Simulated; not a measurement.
# MnPd: which magnetic order is lowest, part 2 of 2

A self-consistent run ends on one state, which hangs on the start. Several orders of MnPd are therefore started and their energies compared.

Plane-wave spin-polarised DFT; first run at LDA; each input names its own settings.

So far, largest site moment (μB): step 2 (run 1 (ferro +)) 3.75; step 3 (run 2 (antiferro q=(1/2,1/2,0) +−)) 3.70; step 4 (run 3 (antiferro q=(0,1/2,1/2) +−)) 3.69; step 5 (start 4: antiferro q=(0,0,1/2) +−) 3.72.

## (6) Run 5 (antiferro q=(0,1/2,0) +−)

Level of this step: LDA; plane-wave spin-polarised DFT, collinear, default PAW files, self-consistent single point.

The cell is doubled to 4 atoms to hold this order.

This run holds the same structure in another cell (b 2.877 → 5.754 Å, c 7.170 → 3.585 Å).

input.yaml

```yaml
crystal:
  lattice:
    - [2.877, 0.0, 0.0]
    - [0.0, 5.754, 0.0]
    - [0.0, 0.0, 3.585]
  atoms:
    - { symbol: Mn, position: [0.0, 0.0, 0.0], spin: 3.5 }
    - { symbol: Mn, position: [0.0, 0.5, 0.0], spin: -3.5 }
    - { symbol: Pd, position: [0.5, 0.25, 0.5] }
    - { symbol: Pd, position: [0.5, 0.75, 0.5] }
magnetization:
  spin_polarized: true
kpoints:
  mp_grid: { grid: [14, 7, 10] }
hamiltonian:
  xc: lda
scf:
  occupations: { method: fermi_dirac, width: 0.15 }
  lower_state_search: "off"
checkpoint:
  write: ground.run
  compress: false
  write_wavefunctions: false
  write_every: 100000
```

On the command line:

```console
$ dft run input.yaml --threads 2 --pin off --max-ram 5120MiB --backend cpu --events-out ev --progress --plain --runs-dir out
```

Numbers of over 12 decimals in the logs are rounded to 6 here.

What it wrote:

```text
[...]
Crystal: 4 atoms, lattice volume = 59.347 Å³
Basis set: ecut = 420 eV, 1157 PW (Γ)
Bands: 45, of which v1, the nominal top of the filled ones, is band 33 counted from 1 (32 counted from 0)
Symmetry: 8 space group operations
[...]
k-points: 192 of 980
[...]
Starting moments: Σ|m| = 7 μB on 2 of 4 sites
[...]
Absolute magnetization: 7.9131 μB (∫|ρ↑−ρ↓|, with the PAW one-centre terms)
[...]
Per-site moments (μB) at R_I (Å): [(3.704559, 1.118447), (-3.704559, 1.118447), (1.804054468752171e-17, 1.118447), (-9.841510482386523e-18, 1.118447)]
Free energy (F): -21371.530493 eV
[...]
Internal energy: -21371.367340 eV  (E = F + TS)
E sigma→0 (E₀):  -21371.448916 eV
Entropy (-TS):   -0.163153 eV (-40.788 meV/atom)
Fermi energy:    16.991588 eV
[...]
[key lines of the parts left out:]
SCF converged after 12 iterations
Magnetization: 0.0000 μB (33.0000 up, 33.0000 down)
```

Wall time 19 s (2 threads of Arm Neoverse V1, shared host); peak memory 0.76 GiB.

The run ends antiferromagnetic, with moments up to 3.70 μB, 62.2 meV an atom below the first run in free energy.

## (7) Order 6, typed as antiferro q=(1/2,1/2,1/2) +−

This order needs a doubled cell of 4 atoms.

This run holds the same structure in another cell (a 2.877 → 5.754 Å, b 5.754 → 4.069 Å, c 3.585 → 4.597 Å, α 90.0 → 63.7°, β 90.0 → 51.3°, γ 90.0 → 45.0°).

input.yaml, the sections that differ from step 6:

```yaml
crystal:
  lattice:
    - [5.754, 0.0, 0.0]
    - [2.877, 2.877, 0.0]
    - [2.877, 0.0, 3.585]
  atoms:
    - { symbol: Mn, position: [0.0, 0.0, 0.0], spin: 3.5 }
    - { symbol: Mn, position: [0.5, 0.0, 0.0], spin: -3.5 }
    - { symbol: Pd, position: [0.75, 0.5, 0.5] }
    - { symbol: Pd, position: [0.25, 0.5, 0.5] }
kpoints:
  mp_grid: { grid: [13, 13, 13] }
# magnetization, hamiltonian, scf, checkpoint: as in step 6
```

What it wrote:

```text
[...]
Crystal: 4 atoms, lattice volume = 59.347 Å³
Basis set: ecut = 420 eV, 1175 PW (Γ)
Bands: 45, of which v1, the nominal top of the filled ones, is band 33 counted from 1 (32 counted from 0)
Symmetry: 16 space group operations
[...]
k-points: 196 of 2197
[...]
Starting moments: Σ|m| = 7 μB on 2 of 4 sites
[...]
Absolute magnetization: 7.7968 μB (∫|ρ↑−ρ↓|, with the PAW one-centre terms)
[...]
Per-site moments (μB) at R_I (Å): [(3.678279, 1.118447), (-3.678279, 1.118447), (-1.596147824933974e-17, 1.118447), (1.59614782493395e-17, 1.118447)]
Free energy (F): -21371.635856 eV
[...]
Internal energy: -21371.477609 eV  (E = F + TS)
E sigma→0 (E₀):  -21371.556732 eV
Entropy (-TS):   -0.158247 eV (-39.562 meV/atom)
Fermi energy:    16.974670 eV
[...]
[key lines of the parts left out:]
SCF converged after 12 iterations
Magnetization: 0.0000 μB (33.0000 up, 33.0000 down)
```

Run time: 21 s. Hardware: 2 threads; peak memory 0.79 GiB.

The run ends antiferromagnetic, with moments up to 3.68 μB, 88.5 meV an atom below the first run in free energy.

## (8) Ranking

Lowest of the starts tried; no proof of the ground state. Ranking, by row:

```
                 typed order        final state  order kept  energy over the lowest (meV an atom)  energy (meV a magnetic atom)  largest moment (μB)  net moment (μB a cell)  atoms
  antiferro q=(1/2,1/2,0) +-  antiferromagnetic         yes                                     0                             0                3.704                       0      4
antiferro q=(1/2,1/2,1/2) +-  antiferromagnetic         yes                                 43.03                         86.07                3.678                       0      4
    antiferro q=(0,1/2,0) +-  antiferromagnetic         yes                                 69.37                         138.7                3.705                       0      4
  antiferro q=(0,1/2,1/2) +-  antiferromagnetic         yes                                 113.4                         226.8                3.693                       0      4
                     ferro +      ferromagnetic         yes                                 131.6                         263.2                3.752                   4.247      2
    antiferro q=(0,0,1/2) +-  antiferromagnetic         yes                                 132.7                         265.4                3.723                       0      4
```

## (9) Check by the couplings

Couplings from a run on the lowest state (constrained moments), for some of the shells:

```
 pair  distance (Å)  mean J (meV)  range within the shell (meV)
Mn–Mn          2.88         -21.9                             0
Mn–Mn          3.58          11.6                             0
Mn–Mn          4.07          3.52                             0
Mn–Mn          4.60         -2.47                             0
Mn–Mn          5.42         -2.79                             0
Mn–Mn          5.75          2.27                             0
Mn–Mn          6.43       -0.0299                             0
Mn–Mn          6.78         0.562                             0
```

With E = −Σ J e·e over ordered pairs, summed pair by pair out to 11.13 Å, the orders cost (meV a magnetic atom):

```
                 typed order  self-consistent  from the couplings
  antiferro q=(1/2,1/2,0) +-              0.0                 0.0
antiferro q=(1/2,1/2,1/2) +-             86.1                59.6
    antiferro q=(0,1/2,0) +-            138.7               102.9
  antiferro q=(0,1/2,1/2) +-            226.8               197.7
                     ferro +            263.2               227.8
    antiferro q=(0,0,1/2) +-            265.4               193.9
```

## (10) What came out

- lowest state found: antiferromagnetic (typed antiferro q=(1/2,1/2,0) +−)
- largest site moment in that state: 3.70 μB
- net moment a cell in that state: 0 μB
- next state: antiferromagnetic, 86.1 meV a magnetic atom higher

In words: Of the runs that finished, the antiferromagnetic state from the start «antiferro q=(1/2,1/2,0) +−» lies lowest, with moments up to 3.70 μB, 86 meV a magnetic atom below the next, another antiferromagnetic state. The moments on Mn change by no more than 2 % between the orders, so they keep their size. The couplings rank the orders otherwise than the self-consistent runs; why was not tested. These are free energies at a smearing of 0.15 eV.

To bear in mind: The k meshes of the cells are not all equivalent, which blurs small differences. Only free energies at a smearing of 0.15 eV are compared; with states at the Fermi level the differences shift at zero width. Only the starts of this study were tried, which is no proof of the ground state: further patterns and wavevectors are not in the ranking. The cell is a database entry; whether it is the phase that this substance takes at low temperature was not checked, so the results belong to this structure alone. The program's own search for lower states was off in the run that this rests on.

[Logs and program files are shortened in this print: banners, set-up blocks, solver, clock and traceback lines can be left out without a mark of their own.]

[Logs are printed without paths, hosts, clocks, repeated set-up lines and the standing remarks that a program may print on its own settings, such as how far it seeks lower states.]

[Hosts, paths, dates, database ids (printed as entryN), source tags and the programs' standing remarks are cut or masked in the printed files.]

[Where a cell is said to come from a database of computed structures, the database is the Materials Project.]
